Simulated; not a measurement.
# SnPHO3 (Cc): the gap up the ladder of methods, part 2 of 2

Wanted: a ladder of band gaps for SnPHO3 (Cc), from density functionals to G0W0.

Density functionals, hybrids and G0W0, plane waves, PAW. Known limits of the many-body steps: finite bands, screening cutoff and k mesh; no spin-orbit coupling in G0W0.

So far. Step 11 (G0W0@HSE06, 2×2×4 mesh, 374 empty bands, screening to …): Over 8 of 9 irreducible mesh points the G0W0 gap is 5.713 eV, from k = Γ to k = (0.000, 0.000, -0.500). The HSE06 gap of this run on the mesh is 4.548 eV. The two states that bound the G0W0 gap lie that far apart at the start, so the correction of the gap is 5.713 − 4.548 = +1.165 eV.

In doubt: masses and optical values from hybrid runs of this build are listed as unsure (step 11), which bears on the screening that GW takes from such a start.

### 13. All levels together

Each gap is the least one over the points named; times are wall times on shared hosts, not benchmarks. A G0W0 time includes the run's own self-consistent start. Runs with listed points see these and the mesh alone, so an edge that moves elsewhere is missed. Rows marked * are further runs, not shown as steps, whose inputs differ from the G0W0 step on the same start in the columns given; solver thresholds can differ too.

```csv
level,mesh,"files, cutoff","bands summed, screening",points,gap (eV),valence top,conduction bottom,least direct gap (eV),time
LDA,4×4×6,"soft_1 PAW, 420 eV",-,mesh and listed points,3.461,"(0.100, 0.100, -0.100)","(0.000, 0.000, -0.450)",3.665,13 s
PBEsol,4×4×6,"soft_1 PAW, 420 eV",-,mesh and listed points,3.489,"(0.100, 0.100, -0.100)","(0.000, 0.000, -0.450)",3.691,10 s
PBE,4×4×6,"soft_1 PAW, 420 eV",-,mesh and path,3.573,"(0.100, 0.100, -0.100)","(0.000, 0.000, -0.450)",3.774,11 s
PBE+SOC,4×4×6,"soft_1 PAW, 420 eV",-,mesh and listed points,3.534,"(0.100, 0.100, -0.100)","(0.000, 0.000, -0.450)",3.752,10 s
r2SCAN,4×4×6,"soft_1 PAW, 500 eV",-,mesh and listed points,3.918,Γ,"(0.000, 0.000, -0.450)",4.198,13 s
HSE06,4×4×4,"soft_1 PAW, 420 eV",-,mesh and listed points,4.535,Γ,"(0.000, 0.000, -0.450)",4.787,65 s
PBE0,4×4×4,"soft_1 PAW, 420 eV",-,mesh and listed points,5.255,Γ,"(0.000, 0.000, -0.450)",5.504,74 s
DDH-PBE0,4×4×4,"soft_1 PAW, 420 eV",-,mesh and listed points,5.460,Γ,"(0.000, 0.000, -0.450)",5.716,100 s
G0W0@PBE*,2×2×4,"soft_1 PAW, 420 eV","170, 48 eV",all 9 irreducible mesh points,5.059,Γ,"(0.000, 0.000, -0.500)",5.304,8.6 s
G0W0@PBE*,2×2×4,"soft_1 PAW, 420 eV","412, 96 eV",all 9 irreducible mesh points,5.179,Γ,"(0.000, 0.000, -0.500)",5.427,18 s
G0W0@PBE,2×2×4,"soft_1 PAW, 420 eV","844, 160 eV",all 9 irreducible mesh points,5.296,Γ,"(0.000, 0.000, -0.500)",5.549,31 s
G0W0@PBE*,2×2×2,"soft_1 PAW, 420 eV","412, 96 eV",all 6 irreducible mesh points,5.180,Γ,"(0.000, 0.000, -0.500)",5.426,16 s
G0W0@HSE06,2×2×4,"soft_1 PAW, 420 eV","412, 96 eV",8 of 9 irreducible mesh points,5.713,Γ,"(0.000, 0.000, -0.500)",5.993,99 s
G0W0@r2SCAN,2×2×4,"soft_1 PAW, 500 eV","412, 96 eV",all 9 irreducible mesh points,5.447,Γ,"(0.000, 0.000, -0.500)",5.728,26 s
```

### 14. Outcome

| Property | Result |
| --- | --- |
| LDA, over mesh and listed points | 3.461 eV |
| PBEsol, over mesh and listed points | 3.489 eV |
| PBE, over mesh and path | 3.573 eV |
| PBE+SOC, over mesh and listed points | 3.534 eV |
| r2SCAN, over mesh and listed points | 3.918 eV |
| HSE06, over mesh and listed points | 4.535 eV |
| PBE0, over mesh and listed points | 5.255 eV |
| DDH-PBE0, over mesh and listed points | 5.460 eV |
| G0W0@PBE (844 bands, 2×2×4), over all 9 irreducible mesh points | 5.296 eV |
| G0W0@HSE06, over 8 of 9 irreducible mesh points | 5.713 eV |
| G0W0@r2SCAN, over all 9 irreducible mesh points | 5.447 eV |
| known limits | finite bands, screening cutoff and k mesh; no spin-orbit coupling in G0W0 |

**Reading.** The rows run from 3.461 eV (LDA) to 5.713 eV (G0W0@HSE06). They differ in mesh, plane-wave cutoff, bands and screening cutoff of G0W0 and the points over which the gap was sought as well as in level, so only pairs that share these are like for like. PBEsol against LDA: 3.489 − 3.461 = +0.028 eV, with the same mesh, files and cutoff, and both edges at the same k points. PBE against PBEsol: 3.573 − 3.489 = +0.084 eV, with the same mesh, files and cutoff, and both edges at the same k points. PBE+SOC against PBE: 3.534 − 3.573 = −0.039 eV, with the same mesh, set of files (read in its fully relativistic form for the spin-orbit run) and cutoff, and both edges at the same k points. The spin-orbit run sees mesh and listed points alone, so its gap is an upper bound: the coupling can move an edge off these points, the more so as this crystal has no centre of inversion, and the change over the zone, its sign included where it is small, is not known. PBE0 against HSE06: 5.255 − 4.535 = +0.720 eV, with the same mesh, files and cutoff, and both edges at the same k points. DDH-PBE0 against PBE0: 5.460 − 5.255 = +0.205 eV, with the same mesh, files and cutoff, and both edges at the same k points. G0W0@HSE06 against G0W0@PBE with 412 bands: 5.713 − 5.179 = +0.534 eV, with the same mesh, files and cutoffs, and both edges at the same k points. The dielectric-dependent hybrid took 0.280 of exact exchange, against 0.25 in PBE0. G0W0@PBE (844 bands, 2×2×4) moves the gap of its own start on the mesh by 5.296 − 3.596 = +1.700 eV, between the same two levels. Over mesh and path, PBE puts the valence top at k = (0.100, 0.100, -0.100) and conduction bottom at k = (0.000, 0.000, -0.450), where no G0W0 correction was computed. The G0W0 gap over the whole zone is therefore not known from this run; at its settings it can only be equal to or under the 5.296 eV found, and no correction is carried over from another point. For the start itself the gap is 3.573 eV over mesh and path and 3.596 eV on the mesh of the G0W0 run, in runs that differ in mesh (4×4×6 and 2×2×4). G0W0@HSE06 moves the gap of its own start on the mesh by 5.713 − 4.548 = +1.165 eV, between the same two levels. Over mesh and listed points, HSE06 puts the conduction bottom at k = (0.000, 0.000, -0.450), where no G0W0 correction was computed. The G0W0 gap over the whole zone is therefore not known from this run; at its settings it can only be equal to or under the 5.713 eV found, and no correction is carried over from another point. For the start itself the gap is 4.535 eV over mesh and listed points and 4.548 eV on the mesh of the G0W0 run, in runs that differ in mesh (4×4×4 and 2×2×4). G0W0@r2SCAN moves the gap of its own start on the mesh by 5.447 − 3.927 = +1.520 eV, between the same two levels. Over mesh and listed points, r2SCAN puts the conduction bottom at k = (0.000, 0.000, -0.450), where no G0W0 correction was computed. The G0W0 gap over the whole zone is therefore not known from this run; at its settings it can only be equal to or under the 5.447 eV found, and no correction is carried over from another point. For the start itself the gap is 3.918 eV over mesh and listed points and 3.927 eV on the mesh of the G0W0 run, in runs that differ in mesh (4×4×6 and 2×2×4). What spin-orbit coupling does to the G0W0 levels was not computed, so no sum with the G0W0 gap is formed. For G0W0@PBE: from 170 bands and 48 eV to 844 bands and 160 eV the gap moves by 5.296 − 5.059 = +0.237 eV (rung by rung 5.059, 5.179, 5.296 eV); bands and screening cutoff rise together, so their parts are not told apart. A line in one over the bands through the two highest rungs gives 5.296 + (5.296 − 5.179) × 412 / (844 − 412) = 5.408 eV, and through the pair below 5.179 + (5.179 − 5.059) × 170 / (412 − 170) = 5.263 eV. The two differ by 0.145 eV, not under the 0.030 eV asked, so the law does not hold well over these rungs and the limit is not known. The other G0W0 rows are shown at one basis each (412 bands), so their distance from the limit is not known here. With the 2×2×2 mesh in place of the 2×2×4 mesh and all else as in the G0W0@PBE row with 412 bands, the gap differs by 5.180 − 5.179 = +0.001 eV, and that of the start by 3.596 − 3.596 = +0.000 eV. The G0W0 runs are scalar-relativistic. G0W0@PBE runs of this series with other atomic data on the same mesh, not shown as steps, give 5.177 eV (hard PAW, 930 eV, 420 bands, screening to 96 eV; the table's row with the same empty bands and screening cutoff has 5.179 eV); where bands and cutoffs differ too, the part of the files is not isolated.

Wall times in the study that this comes from, which may hold more runs than are used here (SnPHO3, 12 atoms), all on 1 × NVIDIA H100 80GB HBM3 (shared by up to 6 runs) with 2 threads of AMD EPYC 7R13 (Zen 3), shared host:

| run | level | k-mesh | cutoff | empty bands | screening cutoff | frequencies | runs | wall time |
| --- | --- | --- | --- | --- | --- | --- | --- | --- |
| SCF and bands | PBE | 4×4×6 | 420 eV | – | – | – | 1 | 11 s |
| G0W0 | PBE | 2×2×2 to 2×2×4 | 420 eV to 930 eV | 132 to 806 | 48 eV to 160 eV | contour deformation | 5 | 8.6 to 58 s each |
| SCF and bands | HSE06 | 4×4×4 | 420 eV | – | – | – | 1 | 65 s |
| SCF and bands | r2SCAN | 4×4×6 | 500 eV | – | – | – | 1 | 13 s |
| SCF and bands | PBE, spin-orbit | 4×4×6 | 420 eV | – | – | – | 1 | 10 s |
| G0W0 | HSE06 | 2×2×4 | 420 eV | 374 | 96 eV | contour deformation | 1 | 99 s |
| SCF and bands | PBE0 | 4×4×4 | 420 eV | – | – | – | 1 | 74 s |
| SCF and bands | LDA | 4×4×6 | 420 eV | – | – | – | 1 | 13 s |
| SCF and bands | PBEsol | 4×4×6 | 420 eV | – | – | – | 1 | 10 s |
| G0W0 | r2SCAN | 2×2×4 | 500 eV | 374 | 96 eV | contour deformation | 1 | 26 s |
| SCF and bands | dielectric-dependent PBE0 | 4×4×4 | 420 eV | – | – | – | 1 | 100 s |

[Paths, hosts, dates, memory and timing lines, banners, echoed tables and standing remarks are left out of the program output.]

[Logs are printed without paths, hosts, clocks, repeated set-up lines and the standing remarks that a program may print on its own settings, such as how far it seeks lower states.]

[Runs of the session that timed out or met a known fault of the program may be left out.]

[Cells called generated may have been cut or substituted from an entry of the Crystallography Open Database or the Materials Project.]

[Hosts, paths, dates, database ids (printed as entryN), source tags and the programs' standing remarks are cut or masked in the printed files.]

[Where an RPA ε∞ is given, it is that of the G0W0 mesh and is not shown converged in it. Names of k-points follow the symmetry that the program found, which can be lower than the space group named. Band edges on a path are those of the sampled points; other points can move an edge, and change direct to indirect where valleys lie close.]

[Hybrid gaps are those of their k-mesh and are not shown converged in it.]
